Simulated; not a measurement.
## The vacancy V_O (site 2) in CaWO4 (C2/c) at charge +1

How does the lattice of CaWO4 (C2/c) respond to V_O (site 2) at charge +1, and which states lie at the filling edge? The model is a cell of 48 host atoms with 1 O taken out.

Program: an electronic-structure code. Level of theory: plane-wave PAW DFT, LDA; relaxation and single points of a defect supercell at fixed charge in a uniform background. Results are calculated unless marked as measured.

### Step 1. The starting structure

The cell holds 47 atoms: 8 Ca, 8 W and 31 O. Its edges and angles: a = 7.186 Å, b = 11.001 Å, c = 10.180 Å, α = 90.0°, β = 133.6°, γ = 90.0°. It derives from CaWO4 (space group C2/c). Nearest the centre at fractional (0.343, 0.711, 0.417): W8 at 1.78 Å, Ca25 at 2.38 Å, Ca3 at 2.39 Å, O37 at 2.74 Å, O13 at 2.74 Å, O18 at 2.77 Å, O14 at 2.79 Å, O47 at 2.86 Å. The cell carries charge +1.

Structure file:

```xyz
47
Lattice="7.1864 0.0000 -0.0106 0.0000 11.0015 0.0000 -7.0059 0.0000 7.3859" Properties=species:S:1:pos:R:3 pbc="T T T"
Ca   -0.8757    4.1109    0.9232
Ca    2.7174    9.6116    0.9179
Ca   -2.6272    6.8906    2.7697
Ca    0.9660    1.3899    2.7644
W    -0.8757    9.7037    0.9232
W     2.7174    4.2030    0.9179
W    -2.6272    1.2978    2.7697
W     0.9660    6.7985    2.7644
O    -1.2095    2.3245    2.4609
O     2.3837    7.8253    2.4556
O     3.1414    2.3245    3.0680
O     1.2997    3.1762    1.2268
O     4.8929    8.6770    1.2215
O     0.5420    8.6770    0.6144
O     4.1352    3.1762    0.6091
O    -0.5899   10.6250    2.4400
O     3.0033    5.1242    2.4347
O    -1.0714    5.1242    3.0941
O     2.5218   10.6250    3.0889
O     0.6801    5.8773    1.2477
O     4.2733    0.3765    1.2424
O     1.1616    0.3765    0.5935
O     4.7548    5.8773    0.5882
Ca   -4.3787    4.1109    4.6162
Ca   -0.7855    9.6116    4.6109
Ca   -6.1302    6.8906    6.4626
Ca   -2.5370    1.3899    6.4573
W    -4.3787    9.7037    4.6162
W    -0.7855    4.2030    4.6109
W    -6.1302    1.2978    6.4626
W    -2.5370    6.7985    6.4573
O    -4.7124    2.3245    6.1538
O    -1.1193    7.8253    6.1485
O    -3.9548    7.8253    6.7662
O    -0.3616    2.3245    6.7609
O    -2.2033    3.1762    4.9197
O     1.3899    8.6770    4.9144
O    -2.9610    8.6770    4.3073
O     0.6322    3.1762    4.3020
O    -4.0929   10.6250    6.1329
O    -0.4997    5.1242    6.1276
O    -4.5743    5.1242    6.7871
O    -0.9811   10.6250    6.7818
O    -2.8228    5.8773    4.9406
O     0.7703    0.3765    4.9353
O    -2.3414    0.3765    4.2864
O     1.2518    5.8773    4.2811
```

Known beforehand: the electronic dielectric constant, (3.90, 3.98, 3.90), and the static one, principal values (10.22, 12.07, 12.19), from a response run on this crystal (DFPT, PBEsol) at that run's own cell.

The cell's shortest repeat is 7.2 Å.

The run is spin-polarised, with the moment locked to 1 μB.

### Step 2. Geometry, LDA

Each atom starts 0.08 Å or so off its site in a random direction. Forces are taken at the zone centre alone. The cell holds 1 electron fewer than the neutral one, with a uniform background that keeps it neutral on the whole. The electron count is odd, so at least one spin is unpaired; this run locks the moment at 1 μB.

The input, qp1_M1.relax_smeared/input.yaml:

```yaml
crystal:
  lattice:
    - [7.18636207, 0.0, -0.01057047]
    - [0.0, 11.00149906, 0.0]
    - [-3.50296203, 0.0, 3.69292772]
  atoms:
    - { symbol: Ca, position: [0.0, 0.37366363, 0.25] }
    - { symbol: Ca, position: [0.5, 0.87366363, 0.25] }
    - { symbol: Ca, position: [0.0, 0.62633637, 0.75] }
    - { symbol: Ca, position: [0.5, 0.12633637, 0.75] }
    - { symbol: W, position: [0.0, 0.88203807, 0.25] }
    - { symbol: W, position: [0.5, 0.38203807, 0.25] }
    - { symbol: W, position: [0.0, 0.11796193, 0.75] }
    - { symbol: W, position: [0.5, 0.61796193, 0.75] }
    - { symbol: O, position: [0.15673866, 0.21129323, 0.66682243] }
    - { symbol: O, position: [0.65673866, 0.71129323, 0.66682243] }
    - { symbol: O, position: [0.34326134, 0.71129323, 0.83317757] }
    - { symbol: O, position: [0.84326134, 0.21129323, 0.83317757] }
    - { symbol: O, position: [0.34326134, 0.28870677, 0.33317757] }
    - { symbol: O, position: [0.84326134, 0.78870677, 0.33317757] }
    - { symbol: O, position: [0.15673866, 0.78870677, 0.16682243] }
    - { symbol: O, position: [0.65673866, 0.28870677, 0.16682243] }
    - { symbol: O, position: [0.24031188, 0.96577593, 0.66140093] }
    - { symbol: O, position: [0.74031188, 0.46577593, 0.66140093] }
    - { symbol: O, position: [0.25968812, 0.46577593, 0.83859907] }
    - { symbol: O, position: [0.75968812, 0.96577593, 0.83859907] }
    - { symbol: O, position: [0.25968812, 0.53422407, 0.33859907] }
    - { symbol: O, position: [0.75968812, 0.03422407, 0.33859907] }
    - { symbol: O, position: [0.24031188, 0.03422407, 0.16140093] }
    - { symbol: O, position: [0.74031188, 0.53422407, 0.16140093] }
  supercell: [1, 1, 2]
  defects: [{ vacancy: 10 }]
total_charge: 1
basis:
  ecutwfc: 420
  xc_grid: 2
hamiltonian:
  xc: lda
kpoints:
  mp_grid: { grid: [1, 1, 1] }
magnetization:
  spin_polarized: true
  initial_magnetization: 1
  spin_locking: { lock_magnetization: hard }
scf:
  occupations: { method: fermi_dirac, width: 0.01 }
  max_iter: 60
output:
  forces: true
  charged_corrections:
    epsilon: [3.9, 3.98, 3.9]
    static_epsilon: [[12.15, 0.0, -0.06], [0.0, 10.22, 0.0], [-0.06, 0.0, 12.11]]
relax:
  f_tol: 0.01
  max_steps: 80
  random_displacement: { amplitude: 0.08, seed: 7 }
checkpoint:
  write: "../qp1_M1.relax_smeared.run"
  compress: false
  write_wavefunctions: true
  write_every: 100000
```

The run is started by

```bash
$ dft run input.yaml --threads 4 --pin off --max-ram 7536MiB --backend cpu --events-out ev --progress --plain --runs-dir out
```

Numbers of over 12 decimals in the logs are rounded to 6 here.

Output:

```text
[... repeated set-up lines and file paths are left out, and long positions are rounded to six places ...]
Engine: dft, aarch64-unknown-linux-gnu
Pseudopotentials: kind: paw
Pseudopotential: Ca, paw, valence charge 10, recommended cutoff 420 eV (normal), Ca.paw
Pseudopotential: W, paw, valence charge 14, recommended cutoff 420 eV (normal), W.paw
Pseudopotential: O, paw, valence charge 6, recommended cutoff 420 eV (normal), O.paw
Functional definition: SPW92
  exchange = slater_x
  correlation = pw_c
Crystal: 47 atoms, lattice volume = 583.117 Å³
Basis set: ecut = 420 eV, 11395 PW (Γ), exchange–correlation on 100×150×144 points (8 copies of the dense FFT grid, shifted against one another)
Bands: 236, of which v1, the nominal top of the filled ones, is band 189 counted from 1 (188 counted from 0)
Symmetry: 1 space group operations
k-points: 1
Non-local potential: Ca, projectors of the file, l = 0: 3, l = 1: 2, l = 2: 2
Non-local potential: W, projectors of the file, l = 0: 3, l = 1: 2, l = 2: 2, l = 3: 1
Non-local potential: O, projectors of the file, l = 0: 2, l = 1: 2, l = 2: 1
PAW form: soft (Blöchl's): semilocal exchange-correlation on the pseudo side does not see the compensation charge
PAW frozen core: Ca, regenerated for the run's functional, and the local potential with it (the file was generated under x = pbe(κ = 0.804, μ = 0.219515), c = pbe(β = 0.066725))
PAW frozen core: W, regenerated for the run's functional, and the local potential with it (the file was generated under x = pbe(κ = 0.804, μ = 0.219515), c = pbe(β = 0.066725))
PAW frozen core: O, regenerated for the run's functional, and the local potential with it (the file was generated under x = pbe(κ = 0.804, μ = 0.219515), c = pbe(β = 0.066725))
PAW one-centre angular grid: Ca, 110 points (default); XC on 64 Gauss nodes
PAW one-centre angular grid: W, 590 points (default); XC on 64 Gauss nodes
PAW one-centre angular grid: O, 110 points (default); XC on 64 Gauss nodes
Initial density: superposition of atomic densities (chi_scale 0.1, normalization cell, long waves kept (reshape's long-wave potential 0.28 eV rms))
Starting moments: Σ|m| = 1 μB on 47 of 47 sites
Initial wavefunctions: pseudopotential atomic-orbital guess
Functional: x = slater, c = lda
SCF iter   1: F=—  HF=-112430.915699 eV  |F-HF|=—  |Δ(HF+E_count)|=         —  Δρ=5.46e-2 (↑5.35e-2 ↓5.46e-2)  dr2=1.71e2  dr2_m=9.09e-2  M=1.000 μB ∫|m|=1.054 μB  β_m=0.30  ethr=3.10e-3  ⟨swp⟩=8.0  Hψ=2374  notcnv=0  defer=47
preconditioner: auto → Resta (q_TF=auto, 2.537 Å⁻¹)  ε∞=7.6  [insulator: Δε(μ)=0.065 eV  Ē_g=9.459 eV  σ=0.010 eV  W_gap=0.93  n_scr=152 (ndim 8)  ℏωp=24.3 eV  f_vac=0.000  D(μ)=7.08/eV (n_scr^D=36)  ε∞_Penn≈7.6]
spin=Collinear: Resta preconditioning applied to the charge; magnetization (m = ρ↑ − ρ↓) channel mixes plain (no charge-response kernel on spin).
SCF iter   2: F=—  HF=-112445.945771 eV  |F-HF|=—  |Δ(HF+E_count)|=    1.50e1  Δρ=2.90e-2 (↑2.78e-2 ↓2.90e-2)  dr2=3.62e1  dr2_m=8.75e-2  M=1.000 μB ∫|m|=1.081 μB  β_m=0.41  ethr=3.10e-3  ⟨swp⟩=4.0  Hψ=946  notcnv=0  defer=78
SCF iter   3: F=—  HF=-112480.439675 eV  |F-HF|=—  |Δ(HF+E_count)|=    3.45e1  Δρ=1.51e-2 (↑1.46e-2 ↓1.51e-2)  dr2=9.89e0  dr2_m=3.35e-2  M=1.000 μB ∫|m|=1.058 μB  β_m=0.53  ethr=3.10e-3  ⟨swp⟩=4.0  Hψ=864  notcnv=0  defer=78
SCF iter   4: F=—  HF=-112484.519249 eV  |F-HF|=—  |Δ(HF+E_count)|=    4.08e0  Δρ=5.87e-3 (↑5.87e-3 ↓5.75e-3)  dr2=9.96e-1  dr2_m=5.24e-3  M=1.000 μB ∫|m|=1.059 μB  β_m=0.73  ethr=2.62e-3  ⟨swp⟩=2.0  Hψ=734  notcnv=0  defer=87
SCF iter   5: F=—  HF=-112484.652930 eV  |F-HF|=—  |Δ(HF+E_count)|=   1.34e-1  Δρ=2.11e-3 (↑2.07e-3 ↓2.11e-3)  dr2=1.07e-1  dr2_m=8.72e-4  M=1.000 μB ∫|m|=1.092 μB  β_m=0.79  ethr=2.64e-4  ⟨swp⟩=3.0  Hψ=707  notcnv=0  defer=87
SCF iter   6: F=—  HF=-112484.694551 eV  |F-HF|=—  |Δ(HF+E_count)|=         —  Δρ=9.44e-4 (↑9.44e-4 ↓8.92e-4)  dr2=2.24e-2  dr2_m=1.62e-4  M=1.000 μB ∫|m|=1.103 μB  β_m=0.79  ethr=2.84e-5  ⟨swp⟩=3.0  Hψ=839  notcnv=0  defer=87
SCF iter   7: F=—  HF=-112484.689306 eV  |F-HF|=—  |Δ(HF+E_count)|=   5.24e-3  Δρ=3.11e-4 (↑3.03e-4 ↓3.11e-4)  dr2=2.88e-3  dr2_m=1.20e-5  M=1.000 μB ∫|m|=1.104 μB  β_m=0.89  ethr=5.95e-6  ⟨swp⟩=3.0  Hψ=674  notcnv=0  defer=87
SCF iter   8: F=—  HF=-112484.692731 eV  |F-HF|=—  |Δ(HF+E_count)|=   3.43e-3  Δρ=1.09e-4 (↑1.09e-4 ↓1.02e-4)  dr2=3.71e-4  dr2_m=1.56e-6  M=1.000 μB ∫|m|=1.106 μB  β_m=0.95  ethr=7.64e-7  ⟨swp⟩=2.0  Hψ=857  notcnv=0  defer=87
SCF iter   9: F=—  HF=-112484.692825 eV  |F-HF|=—  |Δ(HF+E_count)|=   9.39e-5  Δρ=5.67e-5 (↑5.42e-5 ↓5.67e-5)  dr2=5.32e-5  dr2_m=1.13e-7  M=1.000 μB ∫|m|=1.106 μB  β_m=0.88  ethr=9.84e-8  ⟨swp⟩=2.0  Hψ=833  notcnv=0  defer=87
SCF iter  10: F=—  HF=-112484.692837 eV  |F-HF|=—  |Δ(HF+E_count)|=   1.20e-5  Δρ=1.93e-5 (↑1.93e-5 ↓1.92e-5)  dr2=9.23e-6  dr2_m=2.45e-8  M=1.000 μB ∫|m|=1.106 μB  β_m=0.87  ethr=1.41e-8  ⟨swp⟩=2.0  Hψ=721  notcnv=0  defer=87
SCF iter  11: F=—  HF=-112484.692840 eV  |F-HF|=—  |Δ(HF+E_count)|=   2.60e-6  Δρ=5.40e-6 (↑5.40e-6 ↓5.09e-6)  dr2=9.20e-7  dr2_m=2.83e-9  M=1.000 μB ∫|m|=1.106 μB  β_m=0.94  ethr=2.45e-9  ⟨swp⟩=2.0  Hψ=823  notcnv=0  defer=87
SCF iter  12: F=-112484.692840 eV  HF=-112484.692840 eV  |F-HF|=2.19e-7  |Δ(HF+E_count)|=   8.25e-8  Δρ=3.27e-6 (↑3.18e-6 ↓3.27e-6)  dr2=2.64e-7  dr2_m=3.37e-10  M=1.000 μB ∫|m|=1.106 μB  ethr=2.44e-10  ⟨swp⟩=1.0  Hψ=1304  notcnv=0
SCF 1 converged in 12 iterations: F = -112484.692840 eV  dr2 = 2.64e-7
  greatest PAW one-centre occupation: 1.000 electrons in one spin orbital (limit 2), on the W atom at site 5 (counted from 0), in its partial waves of l = 0
relax step   1: F+E_penalty+E_count = -112484.69283975 eV  Δ(F+E_penalty+E_count) = +0.000e0 eV  max|allowed force component| = 7.609e0 eV/Å  Δτ_max = 0.0000 Å  (12 SCF iters, dr2 threshold 2.50e-6 eV, accepted)
[... the SCF cycles and remarks between the steps are left out from here to the last step ...]
relax step   2: F+E_penalty+E_count = -112487.95637732 eV  Δ(F+E_penalty+E_count) = -3.264e0 eV  max|allowed force component| = 1.116e0 eV/Å  Δτ_max = 0.1987 Å  (7 SCF iters, dr2 threshold 1.00e-4 eV, accepted)
relax step   3: F+E_penalty+E_count = -112488.39881425 eV  Δ(F+E_penalty+E_count) = -4.424e-1 eV  max|allowed force component| = 7.019e-1 eV/Å  Δτ_max = 0.2000 Å  (7 SCF iters, dr2 threshold 7.78e-5 eV, accepted)
relax step   4: F+E_penalty+E_count = -112488.30483239 eV  Δ(F+E_penalty+E_count) = +9.398e-2 eV  max|allowed force component| = 7.780e-1 eV/Å  Δτ_max = 0.2000 Å  (8 SCF iters, dr2 threshold 3.08e-5 eV, rejected (line search))
relax step   5: F+E_penalty+E_count = -112488.46359841 eV  Δ(F+E_penalty+E_count) = -6.478e-2 eV  max|allowed force component| = 7.772e-2 eV/Å  Δτ_max = 0.0791 Å  (10 SCF iters, accepted)
relax step   6: F+E_penalty+E_count = -112488.46712382 eV  Δ(F+E_penalty+E_count) = -3.525e-3 eV  max|allowed force component| = 5.763e-2 eV/Å  Δτ_max = 0.0398 Å  (8 SCF iters, dr2 threshold 3.77e-7 eV, accepted)
relax step   7: F+E_penalty+E_count = -112488.46809441 eV  Δ(F+E_penalty+E_count) = -9.706e-4 eV  max|allowed force component| = 2.005e-2 eV/Å  Δτ_max = 0.0306 Å  (7 SCF iters, dr2 threshold 2.08e-7 eV, accepted)
SCF iter   1: F=—  HF=-112488.470306 eV  |F-HF|=—  |Δ(HF+E_count)|=         —  Δρ=1.89e-4 (↑1.88e-4 ↓1.89e-4)  dr2=5.02e-4  dr2_m=6.49e-6  M=1.000 μB ∫|m|=1.052 μB  β_m=0.65  ethr=1.10e-6  ⟨swp⟩=5.0  Hψ=1156  notcnv=0  defer=78
SCF iter   2: F=—  HF=-112488.468361 eV  |F-HF|=—  |Δ(HF+E_count)|=   1.95e-3  Δρ=7.79e-5 (↑7.70e-5 ↓7.79e-5)  dr2=9.36e-5  dr2_m=1.10e-6  M=1.000 μB ∫|m|=1.052 μB  β_m=0.65  ethr=1.33e-7  ⟨swp⟩=2.5  Hψ=832  notcnv=0  defer=78
SCF iter   3: F=—  HF=-112488.468337 eV  |F-HF|=—  |Δ(HF+E_count)|=   2.37e-5  Δρ=1.78e-5 (↑1.78e-5 ↓1.74e-5)  dr2=6.94e-6  dr2_m=3.66e-8  M=1.000 μB ∫|m|=1.052 μB  β_m=0.67  ethr=2.48e-8  ⟨swp⟩=2.0  Hψ=658  notcnv=0  defer=78
SCF iter   4: F=—  HF=-112488.468337 eV  |F-HF|=—  |Δ(HF+E_count)|=   4.87e-7  Δρ=6.50e-6 (↑6.50e-6 ↓6.13e-6)  dr2=9.17e-7  dr2_m=6.19e-9  M=1.000 μB ∫|m|=1.052 μB  β_m=0.81  ethr=1.84e-9  ⟨swp⟩=2.0  Hψ=767  notcnv=0  defer=78
SCF iter   5: F=—  HF=-112488.468337 eV  |F-HF|=—  |Δ(HF+E_count)|=   3.84e-7  Δρ=2.04e-6 (↑2.04e-6 ↓1.97e-6)  dr2=1.10e-7  dr2_m=2.54e-10  M=1.000 μB ∫|m|=1.052 μB  β_m=0.89  ethr=2.43e-10  ⟨swp⟩=2.5  Hψ=810  notcnv=0  defer=78
SCF iter   6: F=—  HF=-112488.468337 eV  |F-HF|=—  |Δ(HF+E_count)|=   4.57e-9  Δρ=6.14e-7 (↑6.06e-7 ↓6.14e-7)  dr2=9.25e-9  dr2_m=3.59e-11  M=1.000 μB ∫|m|=1.052 μB  β_m=0.95  ethr=2.92e-11  ⟨swp⟩=2.0  Hψ=823  notcnv=0  defer=78
SCF iter   7: F=-112488.468337 eV  HF=-112488.468337 eV  |F-HF|=1.83e-8  |Δ(HF+E_count)|=   1.23e-8  Δρ=7.56e-7 (↑7.56e-7 ↓7.46e-7)  dr2=2.00e-8  dr2_m=2.76e-11  M=1.000 μB ∫|m|=1.052 μB  ethr=2.45e-12  ⟨swp⟩=1.0  Hψ=1322  notcnv=0
SCF 8 converged in 7 iterations: F = -112488.468337 eV  dr2 = 2.00e-8
relax step   8: F+E_penalty+E_count = -112488.46833715 eV  Δ(F+E_penalty+E_count) = -2.427e-4 eV  max|allowed force component| = 5.418e-3 eV/Å  Δτ_max = 0.0077 Å  (7 SCF iters, accepted)
NSCF: frozen V_eff on 1 k-points
the band table was solved once a step of the walk had ended and its energy, with any forces and stress, was formed, with the checks that follow a solve (1890 applications of the Hamiltonian). They found nothing against the state; [...]
SCF converged after 7 iterations
Stability checked in part: among states of this total moment the steps that led to this state did not find it unstable. No probe was made; neither looks for a lower state of another moment (fixed_total_moment; see scf.lower_state_search)
Magnetization: 1.0000 μB (189.0000 up, 188.0000 down)
Absolute magnetization: 1.0568 μB (∫|ρ↑−ρ↓|, with the PAW one-centre terms)
Spin contamination: 0.0018 ħ² per cell (⟨S²⟩ above its minimum at these occupations)
Per-site moments (μB) at R_I (Å): [(0.00042993, 0.968099), (0.000349162, 0.964003), (0.00347272, 0.944037), [... 44 left out ...]
Free energy (F): -112488.468337 eV
Harris-Foulkes:  -112488.468337 eV  (|F-HF|=1.83e-8)
Internal energy: -112488.468337 eV  (E = F + TS)
E sigma→0 (E₀):  -112488.468337 eV
Fermi energy:    10.039672 (↑ 10.430790, ↓ 9.144885) eV
--- Per-component energies (eV) ---
  E_band       = -2985.735367
  E_kinetic    = 11204.715097
  E_local      = -24548.566499  (includes V_loc(G=0)·N_el)
  E_nonlocal   = 2126.040999
  E_hartree    = 8536.683054
  E_xc         = -5433.180999
  E_vxc        = -6139.771664  (∫ρ·V_xc dr)
  E_paw        = -77563.714506  (= ΣΔE_a)
  E_vpaw       = -2701.601395  (= ΣTr[D̂ρ^β])
  E_aug_tail   = 0.077166  (compensation charges beyond the density's cutoff)
  E_ewald      = -26818.057765
  E_core_change = 7.535116  (= ΣΔE_core)
  E_smearing   = -0.000000  (= −TS)
  E_closure    = -0.000000  (closes the sum)
  E_deformation_potential = 17.880070  (in the stress; not in F)
  Σ components = -112488.468337   (vs F -112488.468337, Δ=0.00e0)
--- Forces (eV/Å), atoms counted from 1 ---
  atom   1  Ca    -0.00019645    -0.00123245    -0.00077740
  atom   2  Ca    -0.00102865     0.00053761     0.00145056
  atom   3  Ca     0.00113592     0.00150729    -0.00057486
  [... 1 atom left out ...]
  atom   5  W      0.00259007     0.00022206     0.00204654
  [... 2 atoms left out ...]
  atom   8  W      0.00013761     0.00032470    -0.00541801
  [... 4 atoms left out ...]
  atom  13  O     -0.00116613    -0.00034769    -0.00063289
  atom  14  O      0.00007565    -0.00035058    -0.00077493
  [... 1 atom left out ...]
  atom  16  O      0.00022386     0.00070076    -0.00189139
  [... 1 atom left out ...]
  atom  18  O      0.00076259     0.00219752    -0.00126485
  [... 6 atoms left out ...]
  atom  25  Ca     0.00100102     0.00068852    -0.00030328
  [... 11 atoms left out ...]
  atom  37  O     -0.00168044    -0.00096936    -0.00022501
  [... 9 atoms left out ...]
  atom  47  O     -0.00052686    -0.00188592     0.00264744
  max |Σ_I F_I| component: 2.46e-5 eV/Å
--- Charged-cell corrections in eV (Makov–Payne, q = +1.000 e, ε = [[12.150, 0.000, -0.060], [0.000, 10.220, 0.000], [-0.060, 0.000, 12.110]]) ---
  F (periodic)     = -112488.468337  (uncorrected; the corrections below are reported, never added to it)
  E_corr1          = +0.193244  (monopole, q²α_M/2ε̄L, of the cell on which ε is isotropic)
  F Makov-Payne    = -112488.275094  (F + E_corr1; no measured alignment; for a localised charge, not one spread in a band: unchecked)
  no potential alignment in this run, which stands beside a crystal: run the host's input off dft write-host-input, and read the two finished runs by dft place-levels (neither reads a slab, a wire or a sheet, whose cell leaves a vacuum)
--- Band table (eV) ---
  k-point 0 ↑: bands = ["-65.8953", "-65.8892", "-65.8379", "-65.8363", [... 228 left out ...] "15.4856", "15.5152", "15.6187", "15.6376"]
  k-point 0 ↓: bands = ["-65.8886", "-65.8356", "-65.8336", "-65.7905", [... 228 left out ...] "15.5054", "15.5238", "15.6325", "15.6687"]
--- Relaxed structure (8 steps of the walk, 7 accepted, 0 SCFs on fresh bases) ---
  F+E_penalty+E_count = -112488.46833715 eV   max|allowed force component| = 5.418e-3 eV/Å
  atoms:
    - { symbol: Ca, position: [-0.002675, 0.372059, 0.120010] }
    - { symbol: Ca, position: [0.502452, 0.875393, 0.124977] }
    - { symbol: Ca, position: [-0.020700, 0.620661, 0.372486] }
    [... 1 atom left out ...]
    - { symbol: W, position: [0.008998, 0.881068, 0.135454] }
    [... 2 atoms left out ...]
    - { symbol: W, position: [0.492700, 0.615411, 0.366542] }
    [... 4 atoms left out ...]
    - { symbol: O, position: [0.865254, 0.786192, 0.185457] }
    - { symbol: O, position: [0.170623, 0.772311, 0.112224] }
    [... 1 atom left out ...]
    - { symbol: O, position: [0.260887, 0.957050, 0.345502] }
    [... 1 atom left out ...]
    - { symbol: O, position: [0.279696, 0.492382, 0.419824] }
    [... 6 atoms left out ...]
    - { symbol: Ca, position: [0.505731, 0.882353, 0.639990] }
    [... 11 atoms left out ...]
    - { symbol: O, position: [0.814401, 0.783702, 0.652390] }
    [... 9 atoms left out ...]
    - { symbol: O, position: [0.746797, 0.540545, 0.573037] }
```

It took 70 s on 4 threads of Arm Neoverse V1, shared host; peak memory 1.1 GiB.

Step by step:

```
step  energy less that of the first step (eV)  largest force component (eV/Å)
   1                                   0.0000                          7.6089
   2                                  -3.2635                          1.1157
   3                                  -3.7060                          0.7019
   4                                  -3.6120                          0.7780
   5                                  -3.7708                          0.0777
   6                                  -3.7743                          0.0576
   7                                  -3.7753                          0.0200
   8                                  -3.7755                          0.0054
```

Relaxation step 4 was tried and not accepted.

The atoms that moved most (Å, from the sites as typed, ahead of the random displacement, the mean shift of all atoms taken out):

```
atom      dx      dy      dz  length
 O18   0.135   0.305   0.010   0.334
 O14  -0.107  -0.168   0.219   0.296
Ca25  -0.069   0.108   0.117   0.173
 O17   0.105  -0.125  -0.033   0.166
 O37  -0.113  -0.043  -0.099   0.156
 O16   0.039  -0.084   0.115   0.148
 O13   0.021  -0.015   0.145   0.147
 Ca3  -0.136  -0.050  -0.012   0.146
```

The largest force component ends at 0.0054 eV/Å, within the tolerance of 0.01 eV/Å. The energy fell by 3.78 eV, counted from the randomly displaced start.

Neighbours of the ideal centre at the end:

```
atom  distance (Å)
  W8         1.811
 O18         2.456
 O14         2.508
Ca25         2.533
 Ca3         2.533
 O37         2.580
 O13         2.622
 O16         2.756
```

[end of part 1 of 2]

[Logs are printed without paths, hosts, clocks, repeated set-up lines and the standing remarks that a program may print on its own settings, such as how far it seeks lower states.]

[Hosts, paths, dates, database ids (printed as entryN), source tags and the programs' standing remarks are cut or masked in the printed files.]

[A defect's name tells the site on which it was built; relaxed atoms can leave that site.]

[For some hosts the program warned that the k-mesh of the response run may be too coarse for force constants and the static dielectric constant; such warnings are not shown here.]
